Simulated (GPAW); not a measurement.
Records of electronic-structure calculations.

```xyz
2
Lattice="4.043 0.000 0.000 0.000 4.043 0.000 0.000 0.000 4.043" Properties=species:S:1:pos:R:3 pbc="T T T" subject="A GW chain in GPAW: KBr (Pm-3m)" method="DFT, LDA, plane waves, PAW (and 1 further level or step)" program="GPAW 26.7.0" settings_of_one_run="cutoff 450 eV, GPAW PAW setups 1.2.1 data release, 4×4×4 k-mesh, nbands 434" cost="3 runs, 55 s in all on 4 MPI ranks of Arm Neoverse V2, shared host (the runs of this entry)" notes="The cell and positions are those that the Materials Project relaxed with its own functionals (PBE, PBE+U or r2SCAN), kept fixed. This is not the form that KBr usually takes at ambient conditions. Limits: no spin-orbit coupling. Bands and cutoff are finite, so the gap is not at the basis limit. The miss can reach some tenths of an eV and take either sign; the mesh is an error of its own. The 4×4×4 mesh is coarse for this cell, which bears on the long-range parts of exchange and screening." lda_gap="3.48 eV, indirect" g0w0_gap_on_the_mesh="5.98 eV" gw_settings="4×4×4 mesh, 197 bands, screening to 120 eV, Godby-Needs plasmon pole" known_limits="not at the basis limit; no spin-orbit coupling; coarse k mesh"
K     0.000    0.000    0.000
Br    2.022    2.022    2.022
```

[Paths, hosts, dates, memory and timing lines, banners, echoed tables and standing remarks are left out of the program output.]

[Logs are printed without paths, hosts, clocks, repeated set-up lines and the standing remarks that a program may print on its own settings, such as how far it seeks lower states.]

[Runs of the session that timed out or met a known fault of the program may be left out.]

[Hosts, paths, dates, database ids (printed as entryN), source tags and the programs' standing remarks are cut or masked in the printed files.]
